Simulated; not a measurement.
# Self-trapping of an added hole in CsBr (Fm-3m), part 2 of 3

Question: is an added hole in CsBr (Fm-3m) a free carrier or a small polaron? The trial puts it on a pair of Br atoms pulled together. The model is a cell of 54 host atoms; several levels of theory are compared, with their cost.

Plane-wave PAW DFT, PBEsol+U; relaxation of all atoms of a supercell at fixed charge in a uniform background; PAW set soft_1.

So far. Step 2 (Relaxation with the hole, PBEsol+U (10 eV)): Largest moments: 0.41 μB on Br10, 0.41 μB on Br28 and 0.00 μB on Cs29. The sizes of the moments in the atoms' spheres add to about 0.8 μB, shared by 2.0 atoms in effect, 99 % of it within 3.2 Å of the largest: the carrier is localised at or next to the trial site.

In doubt: warnings of the run leave room for a lower electronic state (in some of the runs), so energies may not be the lowest and differences between runs may mislead.

**3. The states that it is compared with**

Its energy has a meaning only beside the cell without the carrier and the carrier left in the undistorted cell, under the same functional.

Times on 4 threads of Arm Neoverse V1, shared host:

| charge | start | kind | largest moment on one atom (μB) | time |
| --- | --- | --- | --- | --- |
| 0 | ideal sites | relaxation | - | 32 s |
| +1 | ideal sites | single point | 0.03 | 76 s |

Distances from Br10, which holds the largest moment, without and with the hole:

| atom | without (Å) | with (Å) | change (Å) |
| --- | --- | --- | --- |
| Br28 | 5.09 | 2.93 | -2.16 |
| Cs29 | 3.60 | 3.47 | -0.13 |
| Cs33 | 3.60 | 3.47 | -0.13 |
| Cs11 | 3.60 | 4.52 | 0.92 |
| Cs15 | 3.60 | 4.52 | 0.92 |
| Cs27 | 3.60 | 3.79 | 0.19 |
| Cs17 | 3.60 | 3.79 | 0.19 |

The hole binds Br10 and Br28 into a pair, 5.09 Å apart without it and 2.93 Å with it.

**4. States in the gap, PBEsol+U (10 eV)**

A single point on the relaxed atoms asks for the levels and how far each is spread. It samples one point at (¼, ¼, ¼), where the relaxation took the zone centre alone.

File qp1_M1_trap.U10/input.yaml:

```yaml
crystal:
  checkpoint: "../qp1_M1_trap.U10relax.run"
  host: checkpoint
total_charge: 1
basis:
  ecutwfc: 420
  xc_grid: 2
hamiltonian:
  xc: pbesol
  hubbard:
    sites: [{ species: Br, l: p, u_eff: 10.0 }]
    projectors: ortho-atomic
  pseudopotentials: { kind: paw, paw: { folder: soft_1 }, xc_functional: pbe }
kpoints:
  mp_grid: { grid: [1, 1, 1], shift: [0.25, 0.25, 0.25] }
magnetization:
  spin_polarized: true
  initial_magnetization: 1
  spin_locking: { lock_magnetization: hard }
scf:
  occupations: { method: fixed }
  max_iter: 100
output:
  forces: true
  charged_corrections:
    epsilon: 2.65
    static_epsilon: 5.78
    defect_position: [0.333333, 0.5, 0.5]
  eigenvalues: true
  eigenstates: { localisation: true }
  populations: true
  efg: {}
  write_density: true
  write_potential: true
  volumetric_format: npy
checkpoint:
  read: "../qp1_M1_trap.U10relax.run"
  write: "../qp1_M1_trap.U10.run"
  compress: false
  write_wavefunctions: true
  write_every: 100000
```

The run is started by

```sh
$ dft run input.yaml --threads 4 --pin off --max-ram 9420MiB --backend cpu --events-out ev --progress --plain --runs-dir out
```

Numbers of over 12 decimals in the logs are rounded to 6 here.

The log of the run:

```text
[...]
crystal.checkpoint: the structure is that of <dir>, a `relax` run, at its step 7: its result, under pbesol at a charge of 1 e; 54 atoms read, 2 with a starting moment; crystal.structure_sha256 for this input is
Cs: output.efg is read without spin–orbit coupling, which moves field gradients at and beside such atoms by some per cent and up to a factor of two; PAW files take it under magnetization.noncollinear and magnetization.spin_orbit
[...]
Crystal: 54 atoms, lattice volume = 2514.491 Å³
Basis set: ecut = 420 eV, 49229 PW (Γ), exchange–correlation on 216×216×216 points (8 copies of the dense FFT grid, shifted against one another)
Bands: 270, of which v1, the nominal top of the filled ones, is band 216 counted from 1 (215 counted from 0)
Symmetry: 1 space group operations
[...]
k-points: 1
[...]
Stability of the state it starts from, as read at its close in the collinear treatment: read negative in part (Ritz values of 1 − χ₀K, real part plus size of imaginary part, from -1.6 to 0.86, by its mixing steps under no symmetry); [...]
Starting moments: Σ|m| = 1 μB on 2 of 54 sites; this step starts from the density that it was given
[...]
iter 1 solved again at ethr=3.08e-8 eV; its pass at ethr=3.10e-3 eV (dr2=1.33e-4 eV) is discarded
[...]
SCF iter   7: F=-224780.109135 eV  HF=-224780.109135 eV  |F-HF|=5.27e-9  |Δ(HF+E_count)|=   3.77e-8  Δρ=2.46e-7 (↑1.28e-7 ↓2.46e-7)  dr2=5.32e-9  dr2_m=3.01e-10  M=1.000 μB ∫|m|=1.072 μB  ethr=2.17e-11  ⟨swp⟩=8.0  Hψ=3144  notcnv=0
[...]
atom  29  Cs V_zz =    -3.943835   η = 0.5559   by run symmetry: allowed
[...]
atom  33  Cs V_zz =    -3.942876   η = 0.5604   by run symmetry: allowed
[...]
atom  35  Cs V_zz =    +5.601487   η = 0.0880   by run symmetry: allowed
[...]
atom  45  Cs V_zz =    +5.568049   η = 0.0918   by run symmetry: allowed
[...]
--- Charged-cell corrections in eV (Makov–Payne, q = +1.000 e, ε = 2.650 of the electrons, 5.780 with the ions) ---
[...]
E_corr1          = +0.577075  (monopole, q²α_M/2εL)
  F Makov-Payne    = n/a  (the rows are of the electrons' constant alone; dft place-levels tells what screens the charge)
[...]
--- Band table (eV) ---
[...]
Occupation matrices written to <dir>
--- Löwdin populations: 54 sites ---
  site symbol       q [e]    m [muB]
     0     Cs      8.1645     0.0000
     1     Br      7.7878     0.0000
  [... 7 atoms left out ...]
     9     Br      7.7748     0.0428
  [... 1 atom left out ...]
    11     Br      7.7883    -0.0000
  [... 4 atoms left out ...]
    16     Cs      8.1601     0.0001
  [... 4 atoms left out ...]
    21     Br      7.7883    -0.0000
  [... 4 atoms left out ...]
    26     Cs      8.1599     0.0002
    27     Br      6.9483     0.9496
    28     Cs      8.1682    -0.0003
  [... 3 atoms left out ...]
    32     Cs      8.1682    -0.0003
  [... 1 atom left out ...]
    34     Cs      8.1566     0.0004
  [... 9 atoms left out ...]
    44     Cs      8.1569     0.0004
  [... 9 atoms left out ...]
  spilling = 0.003038 (of n_electrons = 431.000000)
[key lines of the parts left out:]
SCF converged after 6 iterations
Magnetization: 1.0000 μB (216.0000 up, 215.0000 down)
Free energy (F): -224780.714389 eV
Fermi energy:    -2.242877 (↑ -2.249937, ↓ -2.242877) eV
```

Elapsed: 20 min, on 4 threads of Arm Neoverse V1, shared host; peak memory 6.9 GiB; 80 min of CPU time.

From eigenstates.tsv, first k-point; energies on the run's zero. The participation number counts the atoms that a state is spread over, of 54; bands count from 0.

| spin | band | energy (eV) | occupation | participation | largest share on | share |
| --- | --- | --- | --- | --- | --- | --- |
| down | 209 | -2.364 | 1.00 | 27.3 | Br42 | 0.07 |
| down | 210 | -2.359 | 1.00 | 22.5 | Br14 | 0.11 |
| down | 211 | -2.330 | 1.00 | 21.8 | Br54 | 0.10 |
| down | 212 | -2.328 | 1.00 | 23.9 | Br54 | 0.08 |
| down | 213 | -2.319 | 1.00 | 27.4 | Br54 | 0.08 |
| down | 214 | -2.243 | 1.00 | 6.3 | Br10 | 0.32 |
| down | 215 | 4.096 | 0.00 | 1.4 | Br28 | 0.84 |
| down | 216 | 5.982 | 0.00 | 37.7 | Br28 | 0.09 |
| down | 217 | 6.669 | 0.00 | 24.3 | Cs47 | 0.10 |
| down | 218 | 6.674 | 0.00 | 44.4 | Cs45 | 0.04 |
| down | 219 | 6.741 | 0.00 | 43.6 | Cs47 | 0.06 |
| up | 210 | -2.361 | 1.00 | 23.7 | Br14 | 0.10 |
| up | 211 | -2.340 | 1.00 | 24.8 | Br10 | 0.12 |
| up | 212 | -2.329 | 1.00 | 24.0 | Br54 | 0.08 |
| up | 213 | -2.320 | 1.00 | 26.2 | Br20 | 0.08 |
| up | 214 | -2.288 | 1.00 | 2.6 | Br10 | 0.62 |
| up | 215 | -2.250 | 1.00 | 6.7 | Br10 | 0.30 |
| up | 216 | 5.887 | 0.00 | 23.8 | Br28 | 0.12 |
| up | 217 | 6.524 | 0.00 | 21.0 | Br28 | 0.12 |
| up | 218 | 6.671 | 0.00 | 44.1 | Cs45 | 0.04 |
| up | 219 | 6.721 | 0.00 | 40.1 | Cs47 | 0.06 |
| up | 220 | 6.738 | 0.00 | 43.1 | Cs47 | 0.06 |

Under PBEsol+U (10 eV) at one point at (¼, ¼, ¼), the highest filled state is spin down, spread over 6 of 54 atoms, and the lowest empty one, 6.34 eV above it, is spin down, spread over 1 of 54 atoms.

Valence electrons by atom (Löwdin), nearest atoms first, with the excess over far atoms of the same element, which can also hold differences between inequivalent host sites (the log counts sites from 0):

| atom | distance from the centre (Å) | electrons | excess |
| --- | --- | --- | --- |
| Br10 | 1.46 | 7.775 | -0.012 |
| Br28 | 1.46 | 6.948 | -0.838 |
| Cs29 | 3.15 | 8.168 | 0.008 |
| Cs33 | 3.15 | 8.168 | 0.008 |
| Cs27 | 4.39 | 8.160 | 0.000 |
| Cs45 | 4.39 | 8.157 | -0.003 |
| Cs17 | 4.39 | 8.160 | 0.000 |
| Cs35 | 4.39 | 8.157 | -0.003 |

The largest moments in the atoms' spheres: Br28 0.75, Br10 0.04, Cs47 0.00, Cs51 0.00, Cs35 0.00, Cs45 0.00 μB.

Contact couplings A = (2/3) μ0 ge μB gN μN ρs / (2S h), for each element's most abundant magnetic isotope:

| atom | isotope | distance from the centre (Å) | contact spin density (e/Å³) | A (MHz) |
| --- | --- | --- | --- | --- |
| Br10 | 79Br | 1.46 | 1.18 | 197.2 |
| Br28 | 79Br | 1.46 | -0.194 | -32.3 |
| Cs29 | 133Cs | 3.15 | -0.0219 | -1.9 |
| Cs33 | 133Cs | 3.15 | -0.0218 | -1.9 |
| Cs47 | 133Cs | 5.77 | 0.0118 | 1.0 |
| Cs51 | 133Cs | 5.78 | 0.0118 | 1.0 |
| Br46 | 79Br | 7.63 | -0.00208 | -0.3 |
| Br40 | 79Br | 6.62 | -0.00206 | -0.3 |
| Br44 | 79Br | 6.62 | -0.00206 | -0.3 |
| Br30 | 79Br | 6.63 | -0.00190 | -0.3 |

Spin density in the ac plane at fractional y = 0.500, through the centre, with atoms of Br within 0.45 Å of it.

Ten even steps from '0' (0.00 e/Å³) to '9' (0.35 e/Å³), each cell a mean:
```
0000000000000000000000000000000000000000000
0000000000000000000000000000000000000000000
0000000000000000000000000000000000000000000
0000000000000000000000000000000000000000000
0000000000000000000000000000000000000000000
0000000000000000000000000000000000000000000
0000000000000000000000000000000000000000000
0000000000000000000000000000000000000000000
0000000000000000000000000000000000000000000
0000000000000000000000000000000000000000000
0000000000000013201321000000000000000000000
0000000000000015960695200000000000000000000
0000000000000001583067410000000000000000000
0000000000000000011001110000000000000000000
0000000000000000000000000000000000000000000
0000000000000000000000000000000000000000000
0000000000000000000000000000000000000000000
0000000000000000000000000000000000000000000
0000000000000000000000000000000000000000000
0000000000000000000000000000000000000000000
0000000000000000000000000000000000000000000
0000000000000000000000000000000000000000000
0000000000000000000000000000000000000000000
0000000000000000000000000000000000000000000
```
Columns run along a (15.3 Å), rows up along c (15.3 Å). Atoms in or near the plane, at fractional coordinates: Br at (0.17, 0.17), Br at (0.24, 0.50), Br at (0.17, 0.84), Br at (0.50, 0.16), Br at (0.43, 0.50), Br at (0.50, 0.83), Br at (0.83, 0.17), Br at (0.83, 0.50), Br at (0.84, 0.83).

Electrostatic potential energy in the ac plane at fractional y = 0.500, through the centre, with atoms of Br within 0.45 Å of it. With pseudopotentials it is smooth inside the atoms' cores, unlike the true potential.

Ten even steps from '0' (-54 eV) to '9' (8 eV), each cell a mean:
```
9999999999999999999999999999999999999999999
9999999999999999999999999999999999999999999
9999854589999999998756899999999998667999999
9999820016999999998400159999999997200279999
9999973103899999999730017999999999620038999
9999999878999999999997668999999999987668999
9999999999999999999999999999999999999999999
9999999999999999999999999999999999999999999
9999999999999999999999999999999999999999999
9999999999999999999999999999999999999999999
9999999854689998545789999999999997556899999
9999999830016997300047999999999996100379999
9999999973103799731015899999999999620058999
9999999999877899998667899999999999987789999
9999999999999999999999999999999999999999999
9999999999999999999999999999999999999999999
9999999999999999999999999999999999999999999
9999999999999999999999999999999999999999999
9999843479999999999656899999999985346999999
9999830005999999999400148999999995000389999
9999984113799999999841016999999999521269999
9999999888999999999998768999999999998889999
9999999999999999999999999999999999999999999
9999999999999999999999999999999999999999999
```
Columns run along a (15.3 Å; values clipped at the 3rd and 97th percentile), rows up along c (15.3 Å). Atoms in or near the plane, at fractional coordinates: Br at (0.17, 0.17), Br at (0.24, 0.50), Br at (0.17, 0.84), Br at (0.50, 0.16), Br at (0.43, 0.50), Br at (0.50, 0.83), Br at (0.83, 0.17), Br at (0.83, 0.50), Br at (0.84, 0.83).

Valence density in the ac plane at fractional y = 0.500, through the centre, with atoms of Br within 0.45 Å of it. It is the smooth field of the valence electrons, not physical close to the nuclei.

Values in units of 1e-1 e/Å³, 13 rows by 16 columns, each cell a mean:
```
0.3 1.1 1.0 0.2 0.1 0.1 0.6 0.8 0.3 0.1 0.1 0.3 0.8 0.5 0.1 0.1
0.4 5.2 8.2 4.4 0.4 0.2 2.5 8.3 5.5 0.7 0.1 0.7 6.5 7.3 2.5 0.2
0.1 1.9 7.0 8.8 1.6 0.1 1.0 6.5 8.5 3.7 0.2 0.2 3.9 6.9 8.1 0.9
0.1 0.1 0.8 1.7 0.7 0.1 0.1 0.7 2.4 1.5 0.3 0.1 0.3 1.6 2.4 0.6
0.0 0.1 0.4 0.3 0.2 0.3 0.3 0.1 0.1 0.1 0.1 0.2 0.4 0.2 0.1 0.1
0.0 0.3 3.0 6.6 2.7 2.3 6.7 2.5 0.2 0.0 0.1 1.0 5.6 5.2 0.9 0.1
0.0 0.1 2.5 7.5 8.7 3.2 6.6 7.4 1.7 0.1 0.0 0.5 6.4 6.9 6.4 0.4
0.1 0.1 0.2 2.2 4.9 1.8 1.7 4.9 1.7 0.1 0.0 0.1 0.7 4.0 3.8 0.6
0.1 0.2 0.1 0.1 0.2 0.2 0.2 0.2 0.2 0.1 0.1 0.2 0.2 0.2 0.3 0.2
0.4 2.5 3.8 0.9 0.1 0.2 1.2 2.9 1.2 0.2 0.1 1.0 3.9 2.4 0.3 0.1
0.3 4.5 7.7 7.1 0.9 0.1 2.0 9.1 7.2 2.0 0.1 1.1 8.5 6.9 3.9 0.2
0.1 0.6 4.8 7.1 1.7 0.2 0.3 3.9 8.0 3.8 0.3 0.2 2.1 6.9 4.7 0.5
0.1 0.1 0.2 0.5 0.3 0.1 0.1 0.2 0.6 0.6 0.2 0.1 0.1 0.3 0.5 0.2
```
Columns run along a (15.3 Å), rows up along c (15.3 Å). Atoms in or near the plane, at fractional coordinates: Br at (0.17, 0.17), Br at (0.24, 0.50), Br at (0.17, 0.84), Br at (0.50, 0.16), Br at (0.43, 0.50), Br at (0.50, 0.83), Br at (0.83, 0.17), Br at (0.83, 0.50), Br at (0.84, 0.83).

Uncorrected and at zero smearing, the relaxed cell lies 2.16 eV below the carrier in the undistorted cell.

**5. Placing the level against the band edges**

A charged cell interacts with its images and has another zero of potential than the host, so place-levels corrects and aligns it with a run of the defect-free crystal.

File levels.U10.yaml:

```yaml
host:
  run: host.U10.run
states: [qp1_M1_trap.U10.run, q0_ideal.U10.run, q0_M2_trap.U10.run]
geometry_from:
  qp1_M1_trap.U10.run: qp1_M1_trap.U10relax.run
  q0_ideal.U10.run: q0_ideal.U10relax.run
  q0_M2_trap.U10.run: q0_M2_trap.U10relax.run
chemical_potentials: {}
```

The run is started by

```sh
$ dft place-levels levels.U10.yaml -- --threads 4 --pin off --max-ram 9420MiB
```

The log of the run:

```text
(+1/0) 1.835 eV above the valence edge, 6.411 eV under the conduction edge
formation energy of charge +1: -1.835 eV with the Fermi level at the valence edge
formation energy of charge 0: -0.000 eV with the Fermi level at the valence edge
  edges by pbesol, gap 8.245 eV; the host is sampled to repeats of 15.26 Å
  the defect's cells are sampled to repeats of 15.26 Å, like sampling
  charge +1: -224780.4454 eV with its correction of +0.269 eV, at epsilon 5.78, aligned at sites: +0.0045 eV, mean over 18 atomic sites at or beyond 7.63 Å from the defect at [0.3333, 0.5000, 0.5000], with +0.000000 for the charge's moments and without [...]
  charge +1: by its spins about the atoms it stands at 0.420 0.500 0.500, with an rms radius of about 1.3 Å (0.9 0.7 0.7 Å across the planes of the cell's vectors)
  charge 0: +0.000 eV for its dipole among its images, +0.000 omitted
  charge 0: states[2] (q0_M2_trap.U10.run) stands 6.035 eV higher, with a moment of 2.00 μB against 0.00
  of states[0] (qp1_M1_trap.U10.run): the host's ions (past the first shell or, of a walk that freed a part, those that it held) aren't shown at rest: they stand up to 0.197 Å off their sites, 0.54 of a continuum's relaxation, the totals under the two [...]
  of states[2] (q0_M2_trap.U10.run): its alignment with the host at atomic sites is doubtful: the mean over the far sites moves by -0.0569 eV from their farther parts to their nearer, more than 0.05 eV. [...]
```

It took 0.21 s on 4 threads.

Counted from the neutral cell, this state lies 1.83 eV below a free hole at the valence top.

**6. Koopmans check**

With the atoms held, the hole is filled again. If the energy is linear in the filling of the trapped state, its one-particle level equals the difference of the two total energies; the miss tells whether the cure for self-interaction is too weak or too strong.

File vertical.U10.yaml:

```yaml
host:
  run: host.U10.run
states: [qp1_M1_trap.U10.run, q0_ideal.U10.run, q0_M2_trap.U10.run]
geometry_from:
  qp1_M1_trap.U10.run: qp1_M1_trap.U10relax.run
  q0_ideal.U10.run: q0_ideal.U10relax.run
  q0_M2_trap.U10.run: q0_M2_trap.U10relax.run
  qp1_M1_trap.U10.at_q0.run: qp1_M1_trap.U10relax.run
chemical_potentials: {}
epsilon: 2.65
static_epsilon: 5.78
vertical:
  - { from: qp1_M1_trap.U10.run, to: qp1_M1_trap.U10.at_q0.run, alignment: { sites: { defect_position: [0.333333, 0.5, 0.5] } } }
```

The run is started by

```sh
$ dft place-levels vertical.U10.yaml -- --threads 4 --pin off --max-ram 9420MiB
```

The log of the run:

```text
[...]
(+1/0) 1.835 eV above the valence edge, 6.411 eV under the conduction edge
formation energy of charge +1: -1.835 eV with the Fermi level at the valence edge
formation energy of charge 0: -0.000 eV with the Fermi level at the valence edge
vertical +1 to 0: -4.105 eV against the conduction edge, +4.140 eV against the valence edge
  from vertical[0].from (qp1_M1_trap.U10.run) to vertical[0].to (qp1_M1_trap.U10.at_q0.run): correction +0.068 eV (with +0.000 eV of the moments' energy among images, +0.000 omitted), at epsilon 2.65, the first's at 5.78; [...]
  one-particle level at charge +1: +5.874 eV over the valence edge, correction -0.554 eV
  of that level: its mesh has one k-point along a cell vector, or a list of points, so that it can be tenths of an eV off: output.eigenstates.nscf_kmesh removes part of the error, and two divisions an axis in kpoints.mp_grid remove most of it; [...]
  one-particle level at charge 0: +3.203 eV over the valence edge, correction +0.689 eV
[...]
edges by pbesol, gap 8.245 eV; the host is sampled to repeats of 15.26 Å
  the defect's cells are sampled to repeats of 15.26 Å, like sampling
[...]
charge 0: +0.000 eV for its dipole among its images, +0.000 omitted
[...]
of vertical[0].from (qp1_M1_trap.U10.run): the width of its charge, or of the change of it in a vertical transition, is not read, and a band state would take no correction: the longest wave of the two runs' potentials is 1.30 times that of the charge at a [...]
  of vertical[0].to (qp1_M1_trap.U10.at_q0.run): its displacements don't fall off away from the defect: farther atoms stand 0.077 Å off the host's places. [...]
```

Elapsed: 0.33 s, on 4 threads.

For the trial state:

| vertical level from total energies (eV) | its correction (eV) | one-particle level at charge +1 (eV) | at charge 0 (eV) |
| --- | --- | --- | --- |
| 4.14 | 0.07 | 5.87 | 3.20 |

All above the valence top and corrected for the images. The level at charge +1 misses the vertical level by 1.73 eV.

**7. Relaxing again with PBEsol+U (6 eV)**

U goes from 10.0 to 6.0 eV, from the same distorted start, to see how the trapping follows it.

File qp1_M1_trap.U6relax/input.yaml:

```yaml
crystal:
  lattice:
    - [0.0, 10.79294657, 10.79294657]
    - [10.79294657, 0.0, 10.79294657]
    - [10.79294657, 10.79294657, 0.0]
  atoms:
    - { symbol: Cs, position: [0.0, 0.0, 0.0] }
    - { symbol: Br, position: [0.166667, 0.166667, 0.166667] }
[... 7 atom lines left out ...]
    - { symbol: Br, position: [0.241901, 0.5, 0.5], spin: 0.5 }
[... 6 atom lines left out ...]
    - { symbol: Cs, position: [0.0, 0.666667, 0.666667] }
[... 9 atom lines left out ...]
    - { symbol: Cs, position: [0.333333, 0.333333, 0.333333] }
    - { symbol: Br, position: [0.424766, 0.5, 0.5], spin: 0.5 }
    - { symbol: Cs, position: [0.333333, 0.333333, 0.666667] }
[... 3 atom lines left out ...]
    - { symbol: Cs, position: [0.333333, 0.666667, 0.333333] }
[... 20 atom lines left out ...]
    - { symbol: Br, position: [0.833333, 0.833333, 0.833333] }
  host:
    repeats: [3, 3, 3]
    atoms:
      - { symbol: Cs, position: [0.0, 0.0, 0.0] }
      - { symbol: Br, position: [0.5, 0.5, 0.5] }
total_charge: 1
basis:
  ecutwfc: 420
  xc_grid: 2
hamiltonian:
  xc: pbesol
  hubbard:
    sites: [{ species: Br, l: p, u_eff: 6.0 }]
    projectors: ortho-atomic
  pseudopotentials: { kind: paw, paw: { folder: soft_1 }, xc_functional: pbe }
kpoints:
  mp_grid: { grid: [1, 1, 1] }
magnetization:
  spin_polarized: true
  initial_magnetization: 1
  spin_locking: { lock_magnetization: hard }
scf:
  occupations: { method: fixed }
  max_iter: 100
output:
  forces: true
  charged_corrections:
    epsilon: 2.65
    static_epsilon: 5.78
    defect_position: [0.333333, 0.5, 0.5]
relax:
  f_tol: 0.02
  max_steps: 60
  random_displacement: { amplitude: 0.02, seed: 8779 }
checkpoint:
  write: "../qp1_M1_trap.U6relax.run"
  compress: false
  write_wavefunctions: true
  write_every: 100000
```

The run is started by

```sh
$ dft run input.yaml --threads 4 --pin off --max-ram 9420MiB --backend cpu --events-out ev --progress --plain --runs-dir out
```

The job ended after 8.1 min (4 threads; peak memory 4 GiB; 32 min of CPU time).

The relaxation took 7 steps and gained 1.92 eV from the distorted start.

From the single point at the end of this step. Largest moments: 0.40 μB on Br28, 0.39 μB on Br10 and 0.00 μB on Cs33. The sizes of the moments in the atoms' spheres add to about 0.8 μB, shared by 2.0 atoms in effect, 99 % of it within 3.2 Å of the largest: the carrier is localised at or next to the trial site.

The energy against the free carrier goes from -1.83 eV (PBEsol+U (10 eV)) to -0.66 eV, and the gap from 8.25 to 6.79 eV.

[end of part 2 of 3]

[Logs are printed without paths, hosts, clocks, repeated set-up lines and the standing remarks that a program may print on its own settings, such as how far it seeks lower states.]

[Hosts, paths, dates, database ids (printed as entryN), source tags and the programs' standing remarks are cut or masked in the printed files.]

[For some hosts the program warned that the k-mesh of the response run may be too coarse for force constants and the static dielectric constant; such warnings are not shown here.]
